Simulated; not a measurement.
# Bands by layer and vacuum level of trilayer T-GeI2, part 2 of 3

How far below the vacuum do the levels of trilayer T-GeI2 lie, and where along the normal do they sit?

DFT, PBEsol, plane-wave PAW, default files, scalar-relativistic (the session's first sound run).

So far, gap on the k-mesh (eV): step 2 (relaxation) 1.86.

## 3. Bands by layer (continued)

A(k,E), total over k along the path and E. Zero: valence-band maximum.

Ten even steps from '_' (0.1 eV⁻¹) to '@' (14.2 eV⁻¹), each cell a mean:
```
____________________________________....::::::::::::..______
::::::::....__________________________......::::::....::::::
--------==----::..______________..::::::::::::::::----------
::::::::::----====--..______..--==========--------====--::::
..........::::--==++**++++++**++--::::::::::::::::..........
__________________..::------::....__________________________
____________________________________________________________
____________________________________________________________
____________________________________________________________
..........::::::::::::::....::::::....____________________..
....::::..............::::::::....::::::::........::::::::..
::::....::::::::==++**%%@@%%++==----============--::....::::
::::::::::::--======++++==++**++--::::::----------==----::::
::::::::------::--==--......::--======----::::::::::::::::::
__....::--::::----::..........::::--::::----======--::..____
::::------------..______________..::::::::::::::::------::::
++++==------::____________________....::....______..::--++++
::::::....____________________________....::::::::::::::::::
______________________________________________....__________
____________________________________________________________
____________________________________________________________
____________________________________________________________
```
Columns: k along the path (Å⁻¹) from 0 to 2.40; rows upwards: E (eV) from -6.75 to 4.93.

A(k,E), top over k along the path and E. Zero: valence-band maximum.

Ten even steps from '0' (0.01 eV⁻¹) to '9' (3.05 eV⁻¹), each cell a mean:
```
000000000001110000012222221000
222211000000000000011122111222
444444321000000012233333334444
333333444421111355544443455433
111222345676667643222222211111
000000000123433211000000000000
000000000000000000000000000000
000000000000000000000000000000
000000000000000000000000000000
001111222221112221100000000000
112211111112222112221111122221
111111223458985333334443321111
332222344355356542223333343333
222233323531113455433222222222
011222234210001122223344432100
223333431000000012211111233332
654332100000000000121100011356
111100000000000000001222222211
000000000000000000000000000000
000000000000000000000000000000
000000000000000000000000000000
000000000000000000000000000000
```
Columns: k along the path (Å⁻¹) from 0 to 2.40; rows upwards: E (eV) from -6.75 to 4.93.

A(k,E), middle over k along the path and E. Zero: valence-band maximum.

Values in eV⁻¹, 12 rows by 16 columns, each cell a mean:
```
0.73 0.70 0.45 0.22 0.12 0.07 0.06 0.06 0.10 0.31 0.78 1.01 1.06 0.93 0.63 0.73
1.21 1.30 1.46 1.49 1.15 0.35 0.17 0.21 0.74 1.30 1.31 1.19 1.15 1.22 1.32 1.19
0.58 0.58 0.73 0.99 1.45 2.19 2.06 2.19 1.83 1.19 0.95 0.99 1.02 0.93 0.69 0.59
0.06 0.07 0.08 0.10 0.14 0.28 0.61 0.43 0.21 0.14 0.10 0.10 0.10 0.08 0.07 0.06
0.09 0.10 0.12 0.15 0.22 0.29 0.29 0.29 0.26 0.15 0.09 0.07 0.07 0.07 0.08 0.09
0.61 0.75 0.83 0.88 0.92 0.95 0.98 1.00 0.99 0.92 0.69 0.52 0.46 0.62 0.77 0.61
1.06 0.99 0.94 1.26 1.83 2.58 3.30 2.98 1.95 1.47 1.55 1.54 1.56 1.30 0.90 1.05
0.79 0.85 1.25 1.33 1.39 1.22 0.62 0.86 1.54 1.56 1.41 1.49 1.43 1.14 0.93 0.80
1.36 1.42 1.28 1.35 0.88 0.27 0.16 0.19 0.54 0.96 0.88 0.76 0.82 1.17 1.41 1.33
1.24 1.06 0.81 0.29 0.08 0.05 0.04 0.04 0.06 0.23 0.63 0.80 0.77 0.81 1.06 1.26
0.09 0.08 0.06 0.04 0.03 0.03 0.03 0.03 0.03 0.04 0.06 0.12 0.18 0.15 0.10 0.09
0.03 0.03 0.03 0.02 0.05 0.17 0.22 0.20 0.12 0.03 0.02 0.03 0.03 0.03 0.03 0.03
```
Columns: k along the path (Å⁻¹) from 0 to 2.40; rows upwards: E (eV) from -6.75 to 4.93.

Peaks of A(k,E) at the labelled points: for each region the eleven nearest the zero at most, each over 6 % of that point's highest, and the highest may be left out; weight and spread sum the levels within three half widths or 0.3 eV, so near peaks share levels. Peaks of the spectral function, the first 40 of 86 rows:

```tsv
point	weight on	E (eV)	A (1/eV)	weight near the peak	rms spread of levels (eV)
K	total	-3.73	9.825	7	0.15
K	total	-2.33	5.008	2	0
K	total	-1.85	5.334	4	0.213
K	total	-1.43	5.244	5	0.324
K	total	-0.99	3.206	4	0.338
K	total	-0.63	3.061	3	0.291
K	total	-0.29	2.752	2	0.174
K	total	2.91	4.899	2	0
K	total	3.41	6.077	3	0.085
K	total	3.93	7.452	5	0.219
K	top	-3.91	2.088	1.869	0.193
K	top	-3.71	2.24	1.65	0.151
K	top	-2.33	0.954	0.363	0
K	top	-1.85	1.407	0.869	0.202
K	top	-1.43	0.858	1.021	0.318
K	top	-0.99	0.551	0.74	0.361
K	top	-0.63	0.783	0.603	0.255
K	top	-0.29	0.489	0.452	0.165
K	top	2.91	1.063	0.409	0
K	top	3.39	1.918	0.911	0.071
K	top	3.93	1.73	1.033	0.197
K	middle	-4.17	2.596	1.607	0.161
K	middle	-3.75	2.837	2.765	0.251
K	middle	-2.33	1.703	0.736	0
K	middle	-1.43	1.922	1.325	0.246
K	middle	-0.99	1.196	1.261	0.22
K	middle	-0.27	1.044	0.458	0.059
K	middle	2.89	1.72	0.757	0
K	middle	3.57	1.341	1.406	0.188
K	middle	3.93	2.329	1.808	0.24
K	middle	4.23	1.428	1.396	0.152
Γ	total	-2.77	2.627	1	0
Γ	total	-2.25	3.05	1	0
Γ	total	-1.35	16.07	14	0.171
Γ	total	-1.13	16.44	14	0.171
Γ	total	-0.41	3.485	2	0.203
Γ	total	-0.01	2.936	2	0.203
Γ	total	2.01	5.776	5	0.231
Γ	total	2.53	10.77	7	0.165
Γ	top	-2.77	0.358	0.116	0
```

The DOS has structure finer than the step of the table below, so its rows give means over 2 eV, whole bins alone (the curve runs from -26.2 to 5.98 eV). Peaks (eV: height): total -24.3: 133, -12.1: 20.0; I 5p -3.1: 7.99, -2.4: 8.70, -1.8: 13.6, -1.4: 12.1; I 5s -12.1: 18.8; Ge 4p -12.3: 1.43, -3.1: 2.46, 3.1: 8.71, 4.2: 2.73; Ge 4s -7.8: 8.09, -7.4: 4.14, -0.6: 1.56.

The DOS by E, zero at the valence-band maximum; means over each step; values in states/eV/cell:

```tsv
E (eV)	total	I 5p	I 5s	Ge 4p	Ge 4s	Ge 3d
-24	15.0	0.00252	0.00130	1.1e-4	0	15.0
-22	0	0	0	0	0	0
-20	0	0	0	0	0	0
-18	0	0	0	0	0	0
-16	0	0	0	0	0	0
-14	0.522	0.0124	0.416	0.0190	0.0740	0
-12	5.48	0.0463	4.92	0.371	0.139	0.00133
-10	0	0	0	0	0	0
-8	2.83	0.653	0.228	5.1e-4	1.93	0
-6	0.176	0.0395	0.0330	2.3e-4	0.102	0
-4	5.42	3.81	0.0798	1.47	0.0386	3.7e-4
-2	9.65	8.34	0.0698	1.00	0.155	0.00196
0	2.92	2.30	0.00670	0.0531	0.526	2.4e-4
2	3.27	0.761	0.107	2.18	0.00406	0
4	6.32	1.80	0.120	3.38	0.00509	0
```

Simulated valence spectra by photon energy, shown to 13 eV, since a deeper line would dwarf them at some energies; the 100 % can be that line's tail at the edge; this run's widths, added to any smearing of the DOS itself: Gaussian 0.1 eV, Lorentzian 0.05 eV plus 0.08 an eV of depth. Intensity against binding energy, zero at the valence-band maximum; values in % of the maximum within 13 eV:

```tsv
binding energy (eV)	21.2 eV	100 eV	1486.7 eV	8047.8 eV	9251.7 eV
-1.0	1.07	2.26	1.60	1.20	1.12
-0.5	1.83	2.78	2.52	1.97	1.83
0.0	17.7	14.8	23.2	20.0	18.5
0.5	45.0	33.5	57.5	49.4	45.7
1.0	60.2	28.4	65.0	52.9	48.4
1.5	84.1	32.9	87.6	69.8	63.6
2.0	90.4	38.5	90.5	70.0	63.8
2.5	62.8	27.8	65.8	50.2	45.7
3.0	55.2	26.1	59.4	45.1	41.2
3.5	48.0	22.9	52.5	39.6	36.1
4.0	33.5	17.3	37.2	27.8	25.4
4.5	20.0	11.7	23.3	17.5	16.0
5.0	5.33	6.33	7.41	5.87	5.45
5.5	2.42	6.03	4.66	4.04	3.83
6.0	1.81	7.43	5.00	4.77	4.57
6.5	2.21	12.3	8.49	8.85	8.53
7.0	4.87	29.8	21.9	23.9	23.1
7.5	7.62	47.7	35.8	39.0	37.6
8.0	5.81	37.1	27.5	29.5	28.4
8.5	1.92	15.4	9.98	10.6	10.3
9.0	0.909	10.7	5.95	6.45	6.29
9.5	0.568	10.2	5.28	5.97	5.88
10.0	0.405	11.4	5.93	7.11	7.04
10.5	0.312	14.6	7.97	10.2	10.1
11.0	0.251	21.9	12.9	17.5	17.5
11.5	-	41.7	26.6	37.6	37.6
12.0	-	87.0	58.9	85.1	85.1
12.5	-	91.1	63.5	91.7	91.6
```

Maxima picked by a test of local sharpness, so broad peaks and shoulders can be missing; peaks within 0.45 eV of a curve's cut are left out. Valence peaks, by row, the first 40 of 47 rows:

```tsv
photon energy (eV)	binding energy (eV)	height (% of the maximum within 13 eV)	main shell	its share (%)
21.2	7.649	7.852	I 5p	99.3
21.2	3.149	58.16	I 5p	89.5
21.2	2.399	65.97	I 5p	93.06
21.2	1.849	100	I 5p	96.66
21.2	1.449	86.81	I 5p	98.38
21.2	0.5989	50.23	I 5p	98.9
21.2	0.2989	42.52	I 5p	98.96
100	24.3	949.7	Ge 3d	99.97
100	12.25	100	I 5s	90.04
100	7.649	49.13	Ge 4s	75.56
100	3.149	27.5	I 5p	60.57
100	2.399	28.85	I 5p	69.94
100	1.899	41.7	I 5p	79.15
100	1.399	34.13	I 5p	79.32
100	1.199	35.1	I 5p	75.2
100	0.5989	37.43	Ge 4s	49.97
100	0.2489	33.22	Ge 4s	52.45
1487	24.3	156.6	Ge 3d	99.85
1487	12.3	69.07	I 5s	93.18
1487	7.649	36.94	Ge 4s	65.34
1487	3.149	62.72	I 5p	83.01
1487	2.399	68.95	I 5p	88.07
1487	1.899	100	I 5p	92.28
1487	1.449	90.8	I 5p	94.91
1487	1.199	87.18	I 5p	93.73
1487	0.5989	62.64	I 5p	78.77
1487	0.2989	54.96	I 5p	77.04
8048	24.3	6.962	Ge 3d	95.66
8048	12.3	100	I 5s	97.37
8048	7.649	39.98	Ge 4s	67.86
8048	3.149	47.52	I 5p	87.35
8048	2.399	52.96	I 5p	91.12
8048	1.849	77.62	I 5p	93.69
8048	1.399	72.55	I 5p	94.8
8048	1.199	70.14	I 5p	92.85
8048	0.5989	53.42	I 5p	73.46
8048	0.2989	47.43	I 5p	71.36
9252	24.3	5.127	Ge 3d	94.17
9252	12.3	100	I 5s	97.55
9252	7.649	38.5	Ge 4s	68.09
```

From the valence-band maximum. The planar mean, electrostatic potential by z:

z (Å), planar mean, electrostatic potential (eV) and a bar from the least value:
```
        0       5.48 ##############################
        1       5.48 ##############################
        2       5.48 ##############################
        3       5.48 ##############################
        4       5.48 ##############################
        5       5.46 ##############################
        6       5.10 #############################
        7      -0.16 #############
        8      -1.69 ########
        9      -3.03 ####
       10      -2.23 #######
       11      -1.21 ##########
       12       1.10 #################
       13       3.95 #########################
       14      -1.02 ##########
       15      -1.93 #######
       16      -4.37 
       17      -1.98 #######
       18      -1.05 ##########
       19       4.01 ##########################
       20       0.89 ################
       21      -1.28 #########
       22      -2.34 ######
       23      -2.90 ####
       24      -1.61 ########
       25      -0.01 #############
       26       5.13 #############################
       27       5.46 ##############################
       28       5.48 ##############################
       29       5.48 ##############################
       30       5.48 ##############################
       31       5.48 ##############################
```

Shapes are the site's partial DOS without matrix elements, which overweights lines from ligand s bands. Intensity against emission energy less the core level's binding energy, zero at the valence-band maximum; read off at these points; values in % of the unpolarised maximum:

```tsv
emission energy less the core level's binding energy (eV)	Ge K-beta valence	Ge K-beta valence, E along x	Ge K-beta valence, E along y	Ge K-beta valence, E along z	Ge L3-N1
-26.0	0.540	0.538	0.538	0.542	0.264
-25.0	0.605	0.604	0.604	0.607	0.297
-24.0	0.683	0.681	0.681	0.685	0.337
-23.0	0.777	0.775	0.775	0.780	0.385
-22.0	0.895	0.893	0.893	0.899	0.447
-21.0	1.05	1.04	1.04	1.05	0.525
-20.0	1.25	1.25	1.25	1.25	0.627
-19.0	1.53	1.52	1.52	1.53	0.767
-18.0	1.93	1.93	1.93	1.92	0.968
-17.0	2.55	2.56	2.56	2.53	1.28
-16.0	3.60	3.63	3.63	3.55	1.82
-15.0	5.60	5.68	5.68	5.45	2.96
-14.0	9.64	9.79	9.79	9.33	5.98
-13.0	15.7	15.7	15.7	15.8	10.6
-12.3	17.7	17.3	17.3	18.6	10.4
-12.0	17.1	16.6	16.6	18.2	9.56
-11.0	12.1	11.6	11.6	13.0	8.18
-10.0	8.68	8.43	8.43	9.20	12.5
-9.0	8.12	7.94	7.94	8.47	31.5
-8.0	9.67	9.49	9.49	10.0	88.2
-7.0	14.0	13.7	13.7	14.6	77.5
-6.0	24.7	24.1	24.1	26.0	26.5
-5.0	50.3	49.0	49.0	53.0	11.2
-4.0	86.9	85.8	85.8	89.0	8.32
-3.2	99.9	100	100	99.8	9.18
-3.1	99.8	100	100	99.4	9.33
-3.0	99.3	99.6	99.6	98.6	9.50
-2.0	76.2	77.9	77.9	72.9	14.4
-1.0	42.9	44.9	44.9	39.0	33.2
0.0	22.1	23.2	23.2	19.9	31.0
1.0	12.1	12.5	12.5	11.1	7.22
```

Table of broadened DOS, unweighted empty DOS by E, zero at the valence-band maximum; read off at these points:

```tsv
E (eV)	broadened DOS, unweighted empty DOS (states/eV/cell)
-0.97	0
-0.77	0
-0.57	0
-0.27	0
-0.07	0
0.03	0
0.13	0
0.33	0
0.53	0
0.83	0
1.03	1.5e-4
1.23	0.00269
1.43	0.0246
1.63	0.127
1.93	0.716
2.13	1.71
2.33	3.55
2.53	6.47
2.83	11.2
3.03	12.6
3.13	12.7
3.23	12.5
3.43	11.6
3.63	9.59
3.93	5.24
4.13	3.70
4.33	2.68
4.53	1.97
4.73	2.15
5.03	3.84
5.23	5.23
5.43	5.78
```

Recipe: projected DOS times atomic cross section and asymmetry factor (linear light, 0° from the polarisation), occupied states only, Fermi edge at 300 K, a Lorentzian width of 0.05 eV growing by 0.08 eV per eV of binding energy, and a resolution of 0.1 eV. Each atom is damped by exp[−depth/(λ cos θ)], θ = 60° from the normal, λ from the universal curve. Curves are cut 10 eV under the photon energy, above any shell that the free atom's threshold puts out of reach, or at the lower edge of the window: 11.1 eV at 21.2 eV, 26.2 eV at 100 eV, 26.2 eV at 1486.7 eV, 26.2 eV at 8047.8 eV and 26.2 eV at 9251.7 eV. Matrix elements of the solid and inelastic losses aren't modelled, nor non-dipole terms, which matter above 3 keV.

How the area divides among the shells (%):

```tsv
shell	21.2 eV	100 eV	1486.7 eV	8047.8 eV	9251.7 eV
I 5s	0.0	6.0	14.7	41.2	43.6
I 5p	94.3	2.7	28.1	41.5	39.8
Ge 4s	0.0	2.7	5.9	12.2	12.5
Ge 4p	5.7	0.4	2.4	1.3	1.1
Ge 3d	0.0	88.2	49.0	3.9	3.0
```

Cross sections used, in Mb an electron:

```tsv
shell	21.2 eV	100 eV	1486.7 eV	8047.8 eV	9251.7 eV
I 5s	-	0.046	9.6e-4	3.8e-5	2.8e-5
I 5p	1.9	0.024	7.5e-4	1.8e-5	1.2e-5
Ge 4s	0.0022	0.047	7.4e-4	2.2e-5	1.6e-5
Ge 4p	0.73	0.016	3.6e-4	3.5e-6	2.3e-6
Ge 3d	-	0.77	0.0019	3.0e-6	1.7e-6
```

Regions along c: top from 21.7 to 28.3 Å, middle from 13.4 to 18.6 Å.

States with weight above 0.08 nearest the zero at K of the zone, within the window kept, -7.0 to 4.9 eV (levels that the program groups as degenerate share a row):

```tsv
E (eV)	weight, total	weight, top	weight, middle
-3.50	1.00	0.18	0.41
-2.33	2.00	0.36	0.74
-1.85	2.00	0.58	0.08
-1.43	2.00	0.29	0.81
-0.99	1.00	0.15	0.44
-0.62	1.00	0.29	0.01
-0.27	1.00	0.16	0.45
2.90	2.00	0.41	0.76
3.39	2.00	0.74	0.06
3.57	1.00	0.17	0.41
```

States with weight above 0.08 nearest the zero at Γ of the zone, within the window kept, -7.0 to 4.9 eV (levels that the program groups as degenerate share a row):

```tsv
E (eV)	weight, total	weight, top	weight, middle
-1.55	1.00	0.29	0.24
-1.45	2.00	0.11	1.24
-1.39	2.00	0.39	0.22
-1.31	2.00	0.48	0.58
-1.18	2.00	0.49	0.90
-1.09	2.00	0.58	0.09
-1.05	1.00	0.29	0.24
-1.04	2.00	0.29	0.77
-0.41	1.00	0.26	0.16
0.00	1.00	0.13	0.47
```

States with weight above 0.08 nearest the zero at M of the zone, within the window kept, -7.0 to 4.9 eV (levels that the program groups as degenerate share a row):

```tsv
E (eV)	weight, total	weight, top	weight, middle
-2.34	1.00	0.16	0.40
-1.88	1.00	0.29	0.03
-1.79	1.00	0.22	0.32
-1.59	1.00	0.15	0.49
-1.38	1.00	0.27	0.01
-1.34	1.00	0.16	0.43
-1.22	1.00	0.14	0.43
-1.20	1.00	0.30	0.06
-0.78	1.00	0.15	0.44
2.42	1.00	0.19	0.42
```

The largest force component on a free atom is 0.073 eV/Å. The relaxation held a dispersion term that this run leaves out, so the two needn't agree; the term doesn't enter the levels.

Run time: 38 s on 4 threads of Arm Neoverse V1, shared host (SCF, states at listed k-points, fields at the nuclei and DOS, PBEsol, GeI2, 9 atoms, k-mesh 6×6×1, cutoff 420 eV).

(Part 2 of 3 ends here.)

[Logs are printed without paths, hosts, clocks, repeated set-up lines and the standing remarks that a program may print on its own settings, such as how far it seeks lower states.]

[Hosts, paths, dates, database ids (printed as entryN), source tags and the programs' standing remarks are cut or masked in the printed files.]

[Maps of the electrostatic potential energy from the program leave out the sawtooth potential of an applied field or a dipole correction, so their vacuum need not be flat; work functions include it.]
